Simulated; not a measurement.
# Effective band structure of Ba2CaMoO6, part 4 of 4

Aim: the bands of Ba2CaMoO6 unfolded onto the small cell's zone, to see what the superstructure does to them.

DFT, r2SCAN, plane-wave PAW, default files, scalar-relativistic (the session's first sound run).

So far, gap on the k-mesh (eV): step 2 (unfolding onto the small cell, r2SCAN) 2.54; step 3 (with spin–orbit coupling, r2SCAN spin-orbit) 2.54.

## (4) Another try

In this try the input is made faulty on purpose, to show what that does.

This step: DFT, r2SCAN, plane-wave PAW, default files, scalar-relativistic; changed: basis.ecutwfc = "80 eV", scf.max_iter = 75.

The input, input.yaml:

```yaml
crystal:
  lattice:
    - [0.0, 4.1900565, 4.1900565]
    - [4.1900565, 0.0, 4.1900565]
    - [4.1900565, 4.1900565, 0.0]
  atoms:
    - { symbol: Ba, position: [0.75, 0.75, 0.75] }
    - { symbol: Ba, position: [0.25, 0.25, 0.25] }
    - { symbol: Mo, position: [0.5, 0.5, 0.5], spin: 0.6 }
    - { symbol: Ca, position: [0.0, 0.0, 0.0] }
    - { symbol: O, position: [0.72814, 0.72814, 0.27186] }
    - { symbol: O, position: [0.27186, 0.27186, 0.72814] }
    - { symbol: O, position: [0.72814, 0.27186, 0.72814] }
    - { symbol: O, position: [0.27186, 0.72814, 0.72814] }
    - { symbol: O, position: [0.27186, 0.72814, 0.27186] }
    - { symbol: O, position: [0.72814, 0.27186, 0.27186] }
magnetization:
  spin_polarized: true
kpoints:
  mp_grid: { grid: [6, 6, 6] }
scf:
  occupations: { method: fermi_dirac, width: 0.02 }
  n_extra_bands: 10
  max_iter: 75
hamiltonian:
  xc: r2scan
  pseudopotentials: { kind: paw }
output:
  forces: true
  stress: true
  eigenstates:
    kpoints:
      - [0.0, 0.0, 0.0]
      - [0.25, 0.0, 0.25]
      - [0.5, 0.0, 0.5]
      - [0.5, 0.25, -0.25]
      - [0.5, 0.5, 0.0]
      - [0.375, 0.375, -0.25]
      # [... 7 more points ...]
      - [-0.375, 0.25, -0.375]
      - [-0.25, -0.25, 0.0]
    e_range: [-9.0, 7.0]
    unfold: { supercell_matrix: [[0, 1, 1], [1, 0, 1], [1, 1, 0]] }
basis:
  ecutwfc: "80 eV"
```

On the command line:

```console
> dft run input.yaml --threads 4 --pin off --max-ram 10240MiB --backend cpu --events-out ev --progress --plain --runs-dir out
```

Numbers of over 12 decimals in the logs are rounded to 6 here.

The program printed:

```text
Warning: basis.ecutwfc = 80 eV is below the records' recommended 500 eV, and the density's cutoff is lower with it unless basis.ecutrho_ratio is high enough to keep the records' density cutoff: compare with a run at a higher cutoff
[...]
Crystal: 10 atoms, lattice volume = 147.126 Å³
Basis set: ecut = 80 eV, 259 PW (Γ), exchange–correlation on 72×72×72 points (64 copies of the dense FFT grid, shifted against one another)
Bands: 50, of which v1, the nominal top of the filled ones, is band 40 counted from 1 (39 counted from 0)
Symmetry: 48 space group operations
[...]
k-points: 16 of 216
[...]
Starting moments: Σ|m| = 0.6 μB on 1 of 10 sites
[...]
SCF iter   1: F=—  HF=-21746.596099 eV  |F-HF|=—  |Δ(HF+E_count)|=         —  Δρ=3.13e-1 (↑3.13e-1 ↓3.09e-1)  dr2=5.93e2  dr2_τ=1.15e1  dr2_m=6.22e-2  M=0.072 μB ∫|m|=0.162 μB  β_m=0.34  ethr=3.10e-3  ⟨swp⟩=8.6  Hψ=7439  notcnv=0
[...]
spin=Collinear: Kerker preconditioning applied to the charge; magnetization (m = ρ↑ − ρ↓) channel mixes plain (no charge-response kernel on spin).
SCF iter   2: F=—  HF=-21623.564762 eV  |F-HF|=—  |Δ(HF+E_count)|=    1.23e2  Δρ=2.26e-1 (↑2.26e-1 ↓2.23e-1)  dr2=2.60e2  dr2_τ=1.23e0  dr2_m=2.93e-2  M=0.090 μB ∫|m|=0.120 μB  β_m=1.00  ethr=3.10e-3  ⟨swp⟩=3.0  Hψ=4157  notcnv=0  defer=89  κ⁻¹=1.0e0(r=1)
[...]
SCF iter  19: F=-21504.085264 eV  HF=-21504.085264 eV  |F-HF|=3.75e-10  |Δ(HF+E_count)|=   2.38e-9  Δρ=4.76e-7 (↑4.76e-7 ↓3.41e-7)  dr2=3.99e-10  dr2_τ=1.14e-11  dr2_m=6.77e-11  M=0.000 μB ∫|m|=0.000 μB  ethr=1.79e-12  ⟨swp⟩=11.1  Hψ=6860  notcnv=0
SCF 1 converged in 19 iterations: F = -21504.085264 eV  dr2 = 3.99e-10
[...]
SCF converged after 19 iterations
Magnetization: 0.0000 μB (40.0000 up, 40.0000 down)
Absolute magnetization: 0.0000 μB (∫|ρ↑−ρ↓|, with the PAW one-centre terms)
[...]
Per-site moments (μB) at R_I (Å): [(-2.6346224066632328e-8, 1.224496), (-2.6346224100414752e-8, 1.224496), (-9.192258889000239e-7, 0.788634), (-8.845098739104215e-9, 0.939765), (3.298639070946111e-7, 0.788634), (3.2986390703814396e-7, 0.788634), (3.298639070003999e-7, 0.788634), (3.2986390712396333e-7, 0.788634), (3.298639070737017e-7, 0.788634), (3.2986390695196275e-7, 0.788634)]
Free energy (F): -21504.085264 eV
[...]
Internal energy: -21504.085264 eV  (E = F + TS)
E sigma→0 (E₀):  -21504.085264 eV
Fermi energy:    13.808483 eV
[...]
--- Forces (eV/Å), atoms counted from 1 ---
  atom   1  Ba     0.00000000    -0.00000000     0.00000000
  atom   2  Ba     0.00000000    -0.00000000    -0.00000000
  atom   3  Mo     0.00000000    -0.00000000     0.00000000
  atom   4  Ca    -0.00000000    -0.00000000     0.00000000
  atom   5  O     -0.00000000    -0.00000000    -3.00935908
  atom   6  O      0.00000000    -0.00000000     3.00935908
  atom   7  O      0.00000000    -3.00935908    -0.00000000
  atom   8  O     -3.00935908    -0.00000000     0.00000000
  atom   9  O     -0.00000000     3.00935908     0.00000000
  atom  10  O      3.00935908     0.00000000    -0.00000000
  max |Σ_I F_I| component: 1.33e-15 eV/Å
--- Stress (GPa, compression-positive) ---
       -3.541807      -0.000000       0.000000
       -0.000000      -3.541807      -0.000000
        0.000000       0.000000      -3.541807
  P = ⅓ Tr σ = -3.5418 GPa (-35.418 kbar)
--- Band table (eV; the first three rows and the last of 32) ---
  k-point 0 ↑: bands = [... 36 lower, 10.9518, 11.2133, 11.2133, 11.2133, 14.6178, 14.6178, 14.6178, 16.0280, ... 6 higher]
  k-point 1 ↑: bands = [... 36 lower, 11.3560, 11.7385, 12.3030, 12.3030, 15.4532, 15.4532, 15.6806, 17.1602, ... 6 higher]
  k-point 2 ↑: bands = [... 36 lower, 11.1971, 12.0885, 12.1475, 12.1475, 15.6831, 16.5066, 16.5066, 18.5628, ... 6 higher]
  k-point 15 ↓: bands = [... 36 lower, 11.1464, 11.5738, 11.8497, 11.9778, 15.2668, 16.8072, 17.3544, 17.5228, ... 6 higher]
```

Run time: 2.6 s. Hardware: 4 threads of Intel Xeon Platinum 8488C (Sapphire Rapids), shared host; peak memory 0.45 GiB.

Residual by cycle:

cycle, log10 residual and a bar from the least value:
```
        1        2.8 ##############################
        3        1.6 ###########################
        4        0.7 #########################
        6       -0.6 ######################
        8       -0.9 #####################
        9       -1.5 ####################
       11       -3.1 ###############
       12       -3.6 ##############
       14       -5.1 ###########
       16       -6.4 #######
       17       -6.7 #######
       19       -9.4
```

The SCF loop closed, but a setting was changed on purpose, so the numbers serve as a test and not as the result.

The fault put into the input: a cutoff far too low (basis.ecutwfc = "80 eV").

Side by side:

```
                    quantity   this run  sound run  difference
            free energy (eV)  -21504.09  -22143.56         639
energy at zero smearing (eV)  -21504.09  -22143.56         639
           Fermi energy (eV)     13.808     10.127        3.68
 absolute magnetization (μB)   1.229e-5   1.513e-5     -2.8e-6
              pressure (GPa)    -3.5418     1.0355       -4.58
      gap on the k-mesh (eV)     1.5299     2.5449       -1.01
```

The pressure changes sign: -3.54 GPa against 1.04 GPa.

## (5) What came out

```
least gap of the main run, on its meshes and path                                                       : 2.54 eV
valence top among the solved points                                                                     : 0.00 eV, weight 0.91 at (0.50, 0.50, 0.50) of the small cell's zone
conduction bottom among the solved points                                                               : 2.54 eV, weight 0.54 at (0.00, 0.50, 0.00) of the small cell's zone
weight of the stored levels near the edges (6 eV each way at most) held by levels of under half a state : 15 %, in 11.5 levels a point
strongest listed peak within 13 eV of the zero, at 1486.7 eV                                            : 10.8 eV binding, mostly Ba 5p
strongest listed peak within 13 eV of the zero, at 21.2 eV                                              : 0.8 eV binding, mostly O 2p
Mo 4d centre of the filled part                                                                         : -6.27 eV (4.0 states an atom)
```

In words: In Ba2CaMoO6, 54 % of the unfolded weight of the stored levels near the edges (6 eV each way at most) lies in levels of weight 0.8 or more, which follow one band of the small cell, and 15 % in levels under 0.5 (counting the strongest levels, 40 or so a point); close or degenerate levels can share a band's weight without a visible splitting, and the cell has a gap of 2.54 eV. At 21.2 eV the valence spectrum has its highest listed peaks within 9.35 eV at 0.8 eV (O 2p), 1.1 eV (O 2p), 2.0 eV (O 2p), 3.7 eV (Mo 4d) and 4.2 eV (O 2p). At 1486.7 eV the valence spectrum has its highest listed peak within 13 eV at 10.8 eV (Ba 5p). The shell named is the one with most of the intensity, cross sections included, not always the one with most states there. With spin-orbit coupling on, the gap stays within 0.02 eV. Semilocal Kohn–Sham gaps are too small. The small cell is a construct: the lattice that results if the sites told apart by the superstructure are taken as alike. No such crystal need exist. Point labels of the unfolded spectra are those of the small cell's ideal zone; band tables of other cells use their own zones, and a strained cell shifts the points a little. In an ordered cell, fractional weights come from the new period, which folds the small cell's bands onto each other and mixes them.

[Logs are printed without paths, hosts, clocks, repeated set-up lines and the standing remarks that a program may print on its own settings, such as how far it seeks lower states.]

[Hosts, paths, dates, database ids (printed as entryN), source tags and the programs' standing remarks are cut or masked in the printed files.]

[Maps of the electrostatic potential energy from the program leave out the sawtooth potential of an applied field or a dipole correction, so their vacuum need not be flat; work functions include it.]
